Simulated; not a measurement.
# Charge state +1 of K_Al in Al2O3 (R-3c)

One charge state (+1) of a substitutional impurity in Al2O3 (R-3c), run in a cell of 80 host atoms with 1 Al taken out and 1 K put in.

Main program and level: unnamed code; plane-wave PAW DFT, PBEsol; relaxation and single points of a defect supercell at fixed charge in a uniform background.

### 1. Starting point

The cell holds 80 atoms: 31 Al, 1 K and 48 O. Its edges and angles: a = 10.278 Å, b = 10.278 Å, c = 10.278 Å, α = 55.3°, β = 55.3°, γ = 55.3°. It derives from Al2O3 (space group R-3c). Nearest the centre at fractional (0.426, 0.426, 0.426): K2 at 0.00 Å, O49 at 1.86 Å, O20 at 1.86 Å, O26 at 1.86 Å, O47 at 1.97 Å, O25 at 1.97 Å, O18 at 1.97 Å, Al1 at 2.66 Å. The cell carries charge +1.

Coordinates:

```xyz
80
Lattice="4.7733 2.7559 8.6752 -4.7733 2.7559 8.6752 0.0000 -5.5117 8.6752" Properties=species:S:1:pos:R:3 pbc="T T T"
Al    0.0000    0.0000    8.4317
K     0.0000    0.0000   11.0876
Al    0.0000    0.0000    1.9253
Al    0.0000    0.0000    4.5811
O     0.9268   -1.3779    5.4220
O     1.6567    0.1137    7.5908
O    -1.6567   -0.1137    5.4220
O     0.7299    1.4916    5.4220
O    -0.7299   -1.4916    7.5908
O    -0.9268    1.3779    7.5908
Al    0.0000   -2.7559   12.7694
Al    0.0000   -2.7559   15.4252
Al    0.0000   -2.7559    6.2629
Al    0.0000   -2.7559    8.9188
O     0.9268   -4.1338    9.7597
O     1.6567   -2.6422   11.9285
O    -1.6567   -2.8696    9.7597
O     0.7299   -1.2642    9.7597
O    -0.7299   -4.2475   11.9285
O    -0.9268   -1.3779   11.9285
Al   -2.3867    1.3779   12.7694
Al   -2.3867    1.3779   15.4252
Al   -2.3867    1.3779    6.2629
Al   -2.3867    1.3779    8.9188
O    -1.4598    0.0000    9.7597
O    -0.7299    1.4916   11.9285
O    -4.0434    1.2642    9.7597
O    -1.6567    2.8696    9.7597
O    -3.1166   -0.1137   11.9285
O    -3.3135    2.7559   11.9285
Al   -2.3867   -1.3779   17.1070
Al   -2.3867   -1.3779   19.7628
Al   -2.3867   -1.3779   10.6005
Al   -2.3867   -1.3779   13.2564
O    -1.4598   -2.7559   14.0973
O    -0.7299   -1.2642   16.2661
O    -4.0434   -1.4916   14.0973
O    -1.6567    0.1137   14.0973
O    -3.1166   -2.8696   16.2661
O    -3.3135    0.0000   16.2661
Al    2.3867    1.3779   12.7694
Al    2.3867    1.3779   15.4252
Al    2.3867    1.3779    6.2629
Al    2.3867    1.3779    8.9188
O     3.3135    0.0000    9.7597
O     4.0434    1.4916   11.9285
O     0.7299    1.2642    9.7597
O     3.1166    2.8696    9.7597
O     1.6567   -0.1137   11.9285
O     1.4598    2.7559   11.9285
Al    2.3867   -1.3779   17.1070
Al    2.3867   -1.3779   19.7628
Al    2.3867   -1.3779   10.6005
Al    2.3867   -1.3779   13.2564
O     3.3135   -2.7559   14.0973
O     4.0434   -1.2642   16.2661
O     0.7299   -1.4916   14.0973
O     3.1166    0.1137   14.0973
O     1.6567   -2.8696   16.2661
O     1.4598    0.0000   16.2661
Al    0.0000    2.7559   17.1070
Al    0.0000    2.7559   19.7628
Al    0.0000    2.7559   10.6005
Al    0.0000    2.7559   13.2564
O     0.9268    1.3779   14.0973
O     1.6567    2.8696   16.2661
O    -1.6567    2.6422   14.0973
O     0.7299    4.2475   14.0973
O    -0.7299    1.2642   16.2661
O    -0.9268    4.1338   16.2661
Al    0.0000    0.0000   21.4446
Al    0.0000    0.0000   24.1004
Al    0.0000    0.0000   14.9382
Al    0.0000    0.0000   17.5940
O     0.9268   -1.3779   18.4349
O     1.6567    0.1137   20.6037
O    -1.6567   -0.1137   18.4349
O     0.7299    1.4916   18.4349
O    -0.7299   -1.4916   20.6037
O    -0.9268    1.3779   20.6037
```

The host's dielectric constants go in as inputs: (3.29, 3.29, 3.26) for the electrons alone, (9.66, 9.66, 11.75) with the ions, from a response run on this crystal (DFPT, PBEsol) at that run's own cell.

The cell's shortest repeat is 9.5 Å.

The total moment is held at 3 μB.

### 2. Geometry, PBEsol

Each atom starts 0.05 Å or so off its site in a random direction: a symmetric start keeps its symmetry, and would miss off-centre moves and Jahn–Teller distortions. Forces are taken at one point at (¼, ¼, ¼). The cell holds 1 electron fewer than the neutral one, with a uniform background that keeps it neutral on the whole. The moment is locked at 3 μB to get this spin state; other moments, where tried, are runs of their own.

Input file qp1_M3.relax/input.yaml:

```yaml
crystal:
  lattice:
    - [2.38665266, 1.37793456, 4.33762254]
    - [-2.38665266, 1.37793456, 4.33762254]
    - [0.0, -2.75586912, 4.33762254]
  atoms:
    - { symbol: Al, position: [0.6479532, 0.6479532, 0.6479532] }
    - { symbol: Al, position: [0.8520468, 0.8520468, 0.8520468] }
    - { symbol: Al, position: [0.1479532, 0.1479532, 0.1479532] }
    - { symbol: Al, position: [0.3520468, 0.3520468, 0.3520468] }
    - { symbol: O, position: [0.44416831, 0.05583169, 0.75] }
    - { symbol: O, position: [0.94416831, 0.25, 0.55583169] }
    - { symbol: O, position: [0.05583169, 0.75, 0.44416831] }
    - { symbol: O, position: [0.75, 0.44416831, 0.05583169] }
    - { symbol: O, position: [0.25, 0.55583169, 0.94416831] }
    - { symbol: O, position: [0.55583169, 0.94416831, 0.25] }
  supercell: [2, 2, 2]
  defects: [{ substitution: { at: 1, symbol: K } }]
total_charge: 1
basis:
  ecutwfc: 420
  xc_grid: 2
hamiltonian:
  xc: pbesol
  pseudopotentials: { kind: paw, paw: { folder: soft_1 }, xc_functional: pbe }
kpoints:
  mp_grid: { grid: [1, 1, 1], shift: [0.25, 0.25, 0.25] }
magnetization:
  spin_polarized: true
  initial_magnetization: 3
  spin_locking: { lock_magnetization: hard }
scf:
  occupations: { method: fixed }
  max_iter: 60
output:
  forces: true
  charged_corrections: { epsilon: [3.29, 3.29, 3.26], static_epsilon: [9.66, 9.66, 11.75] }
relax:
  f_tol: 0.02
  max_steps: 80
  random_displacement: { amplitude: 0.05, seed: 8388 }
checkpoint:
  write: "../qp1_M3.relax.run"
  compress: false
  write_wavefunctions: true
  write_every: 100000
```

The run is started by

```console
$ dft run input.yaml --threads 4 --pin off --max-ram 7536MiB --backend cpu --events-out ev --progress --plain --runs-dir out
```

Numbers of over 12 decimals in the logs are rounded to 6 here.

Output:

```text
[... repeated set-up lines and file paths are left out, and long positions are rounded to six places ...]
Engine: dft, aarch64-unknown-linux-gnu
Pseudopotentials: kind: paw
Pseudopotential: Al, paw, valence charge 3, recommended cutoff 420 eV (normal), soft_1/Al.paw
Pseudopotential: K, paw, valence charge 9, recommended cutoff 420 eV (normal), soft_1/K.paw
Pseudopotential: O, paw, valence charge 6, recommended cutoff 420 eV (normal), soft_1/O.paw
Functional definition: PBEsol
  exchange = pbesol_x
  correlation = pbesol_c
Crystal: 80 atoms, lattice volume = 684.717 Å³
Basis set: ecut = 420 eV, 13355 PW (Γ), exchange–correlation on 144×144×144 points (8 copies of the dense FFT grid, shifted against one another)
Bands: 276, of which v1, the nominal top of the filled ones, is band 195 counted from 1 (194 counted from 0)
Symmetry: 1 space group operations
k-points: 1
Non-local potential: Al, projectors of the file, l = 0: 2, l = 1: 2, l = 2: 1
Non-local potential: K, projectors of the file, l = 0: 3, l = 1: 2, l = 2: 2
Non-local potential: O, projectors of the file, l = 0: 2, l = 1: 2, l = 2: 1
PAW form: soft (Blöchl's): semilocal exchange-correlation on the pseudo side does not see the compensation charge
PAW frozen core: Al, regenerated for the run's functional, and the local potential with it (the file was generated under x = pbe(κ = 0.804, μ = 0.219515), c = pbe(β = 0.066725))
PAW frozen core: K, regenerated for the run's functional, and the local potential with it (the file was generated under x = pbe(κ = 0.804, μ = 0.219515), c = pbe(β = 0.066725))
PAW frozen core: O, regenerated for the run's functional, and the local potential with it (the file was generated under x = pbe(κ = 0.804, μ = 0.219515), c = pbe(β = 0.066725))
PAW one-centre angular grid: Al, 110 points (default); XC on 64 Gauss nodes
PAW one-centre angular grid: K, 110 points (default); XC on 64 Gauss nodes
PAW one-centre angular grid: O, 110 points (default); XC on 64 Gauss nodes
Initial density: superposition of atomic densities (chi_scale 0.1, normalization cell, long waves kept (reshape's long-wave potential 0.21 eV rms))
Starting moments: Σ|m| = 3 μB on 80 of 80 sites
Initial wavefunctions: pseudopotential atomic-orbital guess
Functional: x = pbesol(κ = 0.804, μ = 0.123457), c = pbesol(β = 0.046)
SCF iter   1: F=—  HF=-44845.338940 eV  |F-HF|=—  |Δ(HF+E_count)|=         —  Δρ=6.31e-2 (↑6.31e-2 ↓6.16e-2)  dr2=1.30e2  dr2_m=4.29e-1  M=3.000 μB ∫|m|=3.013 μB  β_m=0.30  ethr=3.10e-3  ⟨swp⟩=6.0  Hψ=2268  notcnv=0  defer=153
preconditioner: auto → Resta (q_TF=auto, 2.483 Å⁻¹)  ε∞=3.4  [insulator: Δε(μ)=0.038 eV  Ē_g=18.097 eV  n_scr=174 (ndim 8)  ℏωp=27.9 eV  f_vac=0.000  ε∞_Penn≈3.4]
spin=Collinear: Resta preconditioning applied to the charge; magnetization (m = ρ↑ − ρ↓) channel mixes plain (no charge-response kernel on spin).
SCF iter   2: F=—  HF=-44819.908955 eV  |F-HF|=—  |Δ(HF+E_count)|=    2.54e1  Δρ=3.61e-2 (↑3.17e-2 ↓3.61e-2)  dr2=2.79e1  dr2_m=1.11e0  M=3.000 μB ∫|m|=3.102 μB  β_m=0.40  ethr=3.10e-3  ⟨swp⟩=3.0  Hψ=969  notcnv=0  defer=159
SCF iter   3: F=—  HF=-44813.221453 eV  |F-HF|=—  |Δ(HF+E_count)|=    6.69e0  Δρ=1.72e-2 (↑1.72e-2 ↓1.72e-2)  dr2=6.90e0  dr2_m=1.29e-1  M=3.000 μB ∫|m|=3.078 μB  β_m=0.42  ethr=3.10e-3  ⟨swp⟩=2.0  Hψ=835  notcnv=0  defer=157
SCF iter   4: F=—  HF=-44812.482250 eV  |F-HF|=—  |Δ(HF+E_count)|=   7.39e-1  Δρ=1.24e-2 (↑9.19e-3 ↓1.24e-2)  dr2=1.38e0  dr2_m=2.02e-1  M=3.000 μB ∫|m|=3.147 μB  β_m=0.54  ethr=1.77e-3  ⟨swp⟩=2.5  Hψ=685  notcnv=0  defer=158
SCF iter   5: F=—  HF=-44812.372983 eV  |F-HF|=—  |Δ(HF+E_count)|=   1.09e-1  Δρ=5.36e-3 (↑3.73e-3 ↓5.36e-3)  dr2=3.64e-1  dr2_m=2.81e-2  M=3.000 μB ∫|m|=3.160 μB  β_m=0.51  ethr=3.55e-4  ⟨swp⟩=2.0  Hψ=830  notcnv=0  defer=159
SCF iter   6: F=—  HF=-44812.332891 eV  |F-HF|=—  |Δ(HF+E_count)|=   4.01e-2  Δρ=2.36e-3 (↑9.87e-4 ↓2.36e-3)  dr2=7.38e-2  dr2_m=7.69e-3  M=3.000 μB ∫|m|=3.169 μB  β_m=0.49  ethr=9.37e-5  ⟨swp⟩=2.5  Hψ=695  notcnv=0  defer=159
SCF iter   7: F=—  HF=-44812.328599 eV  |F-HF|=—  |Δ(HF+E_count)|=   4.29e-3  Δρ=1.33e-3 (↑5.53e-4 ↓1.33e-3)  dr2=2.38e-2  dr2_m=2.77e-3  M=3.000 μB ∫|m|=3.170 μB  β_m=0.49  ethr=1.90e-5  ⟨swp⟩=2.5  Hψ=634  notcnv=0  defer=159
SCF iter   8: F=—  HF=-44812.326929 eV  |F-HF|=—  |Δ(HF+E_count)|=   1.67e-3  Δρ=5.58e-4 (↑3.23e-4 ↓5.58e-4)  dr2=4.67e-3  dr2_m=7.25e-4  M=3.000 μB ∫|m|=3.169 μB  β_m=0.73  ethr=6.11e-6  ⟨swp⟩=2.5  Hψ=673  notcnv=0  defer=159
SCF iter   9: F=—  HF=-44812.327319 eV  |F-HF|=—  |Δ(HF+E_count)|=   3.90e-4  Δρ=1.90e-4 (↑1.31e-4 ↓1.90e-4)  dr2=5.44e-4  dr2_m=2.05e-5  M=3.000 μB ∫|m|=3.169 μB  β_m=0.65  ethr=1.20e-6  ⟨swp⟩=2.0  Hψ=809  notcnv=0  defer=159
SCF iter  10: F=—  HF=-44812.327246 eV  |F-HF|=—  |Δ(HF+E_count)|=   7.32e-5  Δρ=1.03e-4 (↑4.48e-5 ↓1.03e-4)  dr2=1.48e-4  dr2_m=1.01e-5  M=3.000 μB ∫|m|=3.170 μB  β_m=0.60  ethr=1.40e-7  ⟨swp⟩=2.0  Hψ=786  notcnv=0  defer=159
SCF iter  11: F=—  HF=-44812.327230 eV  |F-HF|=—  |Δ(HF+E_count)|=   1.56e-5  Δρ=4.14e-5 (↑2.15e-5 ↓4.14e-5)  dr2=2.42e-5  dr2_m=1.64e-6  M=3.000 μB ∫|m|=3.170 μB  β_m=0.57  ethr=3.80e-8  ⟨swp⟩=2.0  Hψ=776  notcnv=0  defer=159
SCF iter  12: F=-44812.327228 eV  HF=-44812.327228 eV  |F-HF|=1.83e-8  |Δ(HF+E_count)|=   2.89e-6  Δρ=1.02e-5 (↑6.47e-6 ↓1.02e-5)  dr2=1.32e-6  dr2_m=1.25e-7  M=3.000 μB ∫|m|=3.170 μB  ethr=2.57e-9  ⟨swp⟩=3.5  Hψ=1287  notcnv=0
SCF 1 converged in 12 iterations: F = -44812.327228 eV  dr2 = 1.32e-6
  greatest PAW one-centre occupation: 0.993 electrons in one spin orbital (limit 2), on the K atom at site 1 (counted from 0), in its partial waves of l = 0
relax step   1: F+E_penalty+E_count = -44812.32722758 eV  Δ(F+E_penalty+E_count) = +0.000e0 eV  max|allowed force component| = 6.879e0 eV/Å  Δτ_max = 0.0000 Å  (12 SCF iters, dr2 threshold 1.00e-5 eV, accepted)
[... the SCF cycles and remarks between the steps are left out from here to the last step ...]
relax step   2: F+E_penalty+E_count = -44816.74330946 eV  Δ(F+E_penalty+E_count) = -4.416e0 eV  max|allowed force component| = 3.908e0 eV/Å  Δτ_max = 0.1562 Å  (8 SCF iters, dr2 threshold 1.00e-4 eV, accepted)
relax step   3: F+E_penalty+E_count = -44818.95000070 eV  Δ(F+E_penalty+E_count) = -2.207e0 eV  max|allowed force component| = 1.403e0 eV/Å  Δτ_max = 0.2000 Å  (10 SCF iters, dr2 threshold 1.00e-4 eV, accepted)
relax step   4: F+E_penalty+E_count = -44819.26864397 eV  Δ(F+E_penalty+E_count) = -3.186e-1 eV  max|allowed force component| = 6.847e-1 eV/Å  Δτ_max = 0.2000 Å  (10 SCF iters, dr2 threshold 1.00e-4 eV, accepted)
relax step   5: F+E_penalty+E_count = -44818.69880175 eV  Δ(F+E_penalty+E_count) = +5.698e-1 eV  max|allowed force component| = 9.517e-1 eV/Å  Δτ_max = 0.1952 Å  (11 SCF iters, dr2 threshold 6.04e-5 eV, rejected (line search))
relax step   6: F+E_penalty+E_count = -44819.37890813 eV  Δ(F+E_penalty+E_count) = -1.103e-1 eV  max|allowed force component| = 3.406e-1 eV/Å  Δτ_max = 0.0794 Å  (15 SCF iters, accepted)
relax step   7: F+E_penalty+E_count = -44819.39327294 eV  Δ(F+E_penalty+E_count) = -1.436e-2 eV  max|allowed force component| = 4.308e-2 eV/Å  Δτ_max = 0.0191 Å  (9 SCF iters, dr2 threshold 2.76e-5 eV, accepted)
relax step   8: F+E_penalty+E_count = -44819.39397058 eV  Δ(F+E_penalty+E_count) = -6.976e-4 eV  max|allowed force component| = 2.477e-2 eV/Å  Δτ_max = 0.0042 Å  (10 SCF iters, accepted)
SCF iter   1: F=—  HF=-44819.393640 eV  |F-HF|=—  |Δ(HF+E_count)|=         —  Δρ=1.29e-4 (↑5.21e-5 ↓1.29e-4)  dr2=2.20e-4  dr2_m=2.50e-5  M=3.000 μB ∫|m|=3.214 μB  β_m=0.30  ethr=3.16e-7  ⟨swp⟩=4.0  Hψ=1065  notcnv=0  defer=159
SCF iter   2: F=—  HF=-44819.393623 eV  |F-HF|=—  |Δ(HF+E_count)|=   1.62e-5  Δρ=8.99e-5 (↑4.03e-5 ↓8.99e-5)  dr2=9.64e-5  dr2_m=1.06e-5  M=3.000 μB ∫|m|=3.214 μB  β_m=0.27  ethr=5.66e-8  ⟨swp⟩=2.0  Hψ=857  notcnv=0  defer=153
SCF iter   3: F=—  HF=-44819.394097 eV  |F-HF|=—  |Δ(HF+E_count)|=   4.74e-4  Δρ=5.64e-5 (↑2.92e-5 ↓5.64e-5)  dr2=3.77e-5  dr2_m=5.42e-6  M=3.000 μB ∫|m|=3.214 μB  β_m=0.31  ethr=2.48e-8  ⟨swp⟩=2.0  Hψ=405  notcnv=0  defer=153
SCF iter   4: F=—  HF=-44819.394097 eV  |F-HF|=—  |Δ(HF+E_count)|=   3.25e-7  Δρ=7.92e-5 (↑1.93e-5 ↓7.92e-5)  dr2=6.88e-5  dr2_m=8.89e-6  M=3.000 μB ∫|m|=3.214 μB  β_m=0.24  ethr=9.69e-9  ⟨swp⟩=2.0  Hψ=694  notcnv=0  defer=153
SCF iter   5: F=—  HF=-44819.394093 eV  |F-HF|=—  |Δ(HF+E_count)|=   4.22e-6  Δρ=1.21e-5 (↑7.44e-6 ↓1.21e-5)  dr2=1.71e-6  dr2_m=2.32e-7  M=3.000 μB ∫|m|=3.214 μB  β_m=0.40  ethr=9.69e-9  ⟨swp⟩=2.0  Hψ=690  notcnv=0  defer=153
SCF iter   6: F=—  HF=-44819.394092 eV  |F-HF|=—  |Δ(HF+E_count)|=   9.97e-8  Δρ=6.03e-6 (↑2.88e-6 ↓6.03e-6)  dr2=4.41e-7  dr2_m=4.88e-8  M=3.000 μB ∫|m|=3.214 μB  β_m=0.44  ethr=4.40e-10  ⟨swp⟩=2.0  Hψ=786  notcnv=0  defer=153
SCF iter   7: F=—  HF=-44819.394092 eV  |F-HF|=—  |Δ(HF+E_count)|=   1.34e-8  Δρ=9.90e-6 (↑1.27e-6 ↓9.90e-6)  dr2=1.02e-6  dr2_m=1.36e-7  M=3.000 μB ∫|m|=3.214 μB  β_m=0.30  ethr=1.13e-10  ⟨swp⟩=2.0  Hψ=692  notcnv=0  defer=153  recentre
SCF iter   8: F=-44819.394092 eV  HF=-44819.394092 eV  |F-HF|=1.36e-8  |Δ(HF+E_count)|=   4.50e-8  Δρ=1.58e-6 (↑8.91e-7 ↓1.58e-6)  dr2=2.86e-8  dr2_m=3.13e-9  M=3.000 μB ∫|m|=3.214 μB  ethr=2.57e-11  ⟨swp⟩=2.0  Hψ=1276  notcnv=0
SCF 9 converged in 8 iterations: F = -44819.394092 eV  dr2 = 2.86e-8
relax step   9: F+E_penalty+E_count = -44819.39409241 eV  Δ(F+E_penalty+E_count) = -1.218e-4 eV  max|allowed force component| = 5.573e-3 eV/Å  Δτ_max = 0.0015 Å  (8 SCF iters, accepted)
NSCF: frozen V_eff on 1 k-points
the band table was solved once a step of the walk had ended and its energy, with any forces and stress, was formed, with the checks that follow a solve (2805 applications of the Hamiltonian). They found nothing against the state; [...]
SCF converged after 8 iterations
Stability checked in part: among states of this total moment the steps that led to this state did not find it unstable. No probe was made; neither looks for a lower state of another moment (fixed_total_moment; see scf.lower_state_search)
Magnetization: 3.0000 μB (196.0000 up, 193.0000 down)
Absolute magnetization: 3.2158 μB (∫|ρ↑−ρ↓|, with the PAW one-centre terms)
Spin contamination: 0.0056 ħ² per cell (⟨S²⟩ above its minimum at these occupations)
Per-site moments (μB) at R_I (Å): [(-0.00148577, 0.780588), (0.089711, 0.895584), (-1.662570558408202e-5, 0.766574), [... 77 left out ...]
Free energy (F): -44819.394092 eV
Harris-Foulkes:  -44819.394092 eV  (|F-HF|=1.36e-8)
Internal energy: -44819.394092 eV  (E = F + TS)
E sigma→0 (E₀):  -44819.394092 eV
Fermi energy:    7.723745 (↑ 7.627260, ↓ 7.723745) eV
--- Per-component energies (eV) ---
  E_band       = 415.785369
  E_kinetic    = 9318.537749
  E_local      = -15960.111176  (includes V_loc(G=0)·N_el)
  E_nonlocal   = 2836.604156
  E_hartree    = 6005.112957
  E_xc         = -4768.130786
  E_vxc        = -5538.384575  (∫ρ·V_xc dr)
  E_paw        = -22483.722383  (= ΣΔE_a)
  E_vpaw       = -2251.124084  (= ΣTr[D̂ρ^β])
  E_aug_tail   = 0.037866  (compensation charges beyond the density's cutoff)
  E_ewald      = -19770.117491
  E_core_change = 2.395016  (= ΣΔE_core)
  E_smearing   = -0.000000  (= −TS)
  E_closure    = 0.000000  (closes the sum)
  E_deformation_potential = 18.776233  (in the stress; not in F)
  Σ components = -44819.394092   (vs F -44819.394092, Δ=0.00e0)
--- Forces (eV/Å), atoms counted from 1 ---
  atom   1  Al    -0.00112212    -0.00026599     0.00385779
  atom   2  K     -0.00083334     0.00008554    -0.00443426
  [... 15 atoms left out ...]
  atom  18  O      0.00019757     0.00263743     0.00226026
  [... 1 atom left out ...]
  atom  20  O     -0.00113832     0.00180940     0.00042825
  [... 4 atoms left out ...]
  atom  25  O      0.00220658    -0.00036199     0.00343931
  atom  26  O     -0.00036589     0.00078005    -0.00121440
  [... 20 atoms left out ...]
  atom  47  O     -0.00311571    -0.00119089     0.00226099
  [... 1 atom left out ...]
  atom  49  O      0.00126337    -0.00139489     0.00154538
  [... 3 atoms left out ...]
  atom  53  Al    -0.00557240    -0.00065372    -0.00333254
  [... 9 atoms left out ...]
  atom  63  Al     0.00304976    -0.00330480    -0.00017109
  [... 17 atoms left out ...]
  max |Σ_I F_I| component: 5.57e-5 eV/Å
--- Charged-cell corrections in eV (Makov–Payne, q = +1.000 e, ε = [9.660, 9.660, 11.750]) ---
  F (periodic)     = -44819.394092  (uncorrected; the corrections below are reported, never added to it)
  E_corr1          = +0.228800  (monopole, q²α_M/2ε̄L, of the cell on which ε is isotropic)
  F Makov-Payne    = -44819.165293  (F + E_corr1; no measured alignment; for a localised charge, not one spread in a band: unchecked)
  no potential alignment in this run, which stands beside a crystal: run the host's input off dft write-host-input, and read the two finished runs by dft place-levels (neither reads a slab, a wire or a sheet, whose cell leaves a vacuum)
--- Band table (eV) ---
  k-point 0 ↑: bands = ["-18.7594", "-11.5903", "-11.0665", "-11.0046", [... 268 left out ...] "20.6026", "20.6863", "20.6927", "20.8008"]
  k-point 0 ↓: bands = ["-18.6317", "-11.4967", "-10.9812", "-10.6926", [... 268 left out ...] "20.6219", "20.7127", "20.7400", "20.8144"]
--- Relaxed structure (9 steps of the walk, 8 accepted, 0 SCFs on fresh bases) ---
  F+E_penalty+E_count = -44819.39409241 eV   max|allowed force component| = 5.573e-3 eV/Å
  atoms:
    - { symbol: Al, position: [0.327773, 0.328660, 0.328131] }
    - { symbol: K, position: [0.442888, 0.443781, 0.443268] }
    [... 15 atoms left out ...]
    - { symbol: O, position: [0.376000, 0.205905, 0.532171] }
    [... 1 atom left out ...]
    - { symbol: O, position: [0.227827, 0.478371, 0.673050] }
    [... 4 atoms left out ...]
    - { symbol: O, position: [0.204994, 0.532703, 0.376370] }
    - { symbol: O, position: [0.477467, 0.673569, 0.228218] }
    [... 20 atoms left out ...]
    - { symbol: O, position: [0.531801, 0.376894, 0.205382] }
    [... 1 atom left out ...]
    - { symbol: O, position: [0.672677, 0.228747, 0.477824] }
    [... 3 atoms left out ...]
    - { symbol: Al, position: [0.573462, 0.068767, 0.574064] }
    [... 9 atoms left out ...]
    - { symbol: Al, position: [0.573678, 0.574348, 0.068238] }
    [... 17 atoms left out ...]
```

It took 3.7 min on 4 threads of Arm Neoverse V1, shared host; peak memory 2.3 GiB.

Relaxation path:

```
step  energy less that of the first step (eV)  largest force component (eV/Å)
   1                                   0.0000                          6.8790
   2                                  -4.4161                          3.9080
   3                                  -6.6228                          1.4031
   4                                  -6.9414                          0.6847
   5                                  -6.3716                          0.9517
   6                                  -7.0517                          0.3406
   7                                  -7.0660                          0.0431
   8                                  -7.0667                          0.0248
   9                                  -7.0669                          0.0056
```

Relaxation step 5 was tried and not accepted.

The atoms that moved most (Å, from the sites as typed, ahead of the random displacement, the mean shift of all atoms taken out):

```
atom      dx      dy      dz  length
 O20  -0.265  -0.386   0.031   0.469
 O49   0.467  -0.036   0.031   0.469
 O26  -0.202   0.422   0.032   0.469
  K2   0.000   0.000   0.445   0.445
 O25  -0.100  -0.042  -0.100   0.148
 O18   0.086  -0.066  -0.100   0.148
 O47   0.014   0.108  -0.100   0.148
 O80   0.080  -0.043  -0.057   0.107
```

The largest force component ends at 0.0056 eV/Å, within the tolerance of 0.02 eV/Å. The energy fell by 7.07 eV, counted from the randomly displaced start.

Neighbours of K2 at the end:

```
atom  distance (Å)
 O49         2.171
 O26         2.171
 O20         2.171
 O18         2.438
 O47         2.438
 O25         2.438
Al53         2.957
Al33         2.957
Al63         2.957
 O57         2.972
 O65         2.972
 O38         2.972
 Al1         2.996
```

[end of part 1 of 2]

[Logs are printed without paths, hosts, clocks, repeated set-up lines and the standing remarks that a program may print on its own settings, such as how far it seeks lower states.]

[Hosts, paths, dates, database ids (printed as entryN), source tags and the programs' standing remarks are cut or masked in the printed files.]

[A defect's name tells the site on which it was built; relaxed atoms can leave that site.]

[For some hosts the program warned that the k-mesh of the response run may be too coarse for force constants and the static dielectric constant; such warnings are not shown here.]
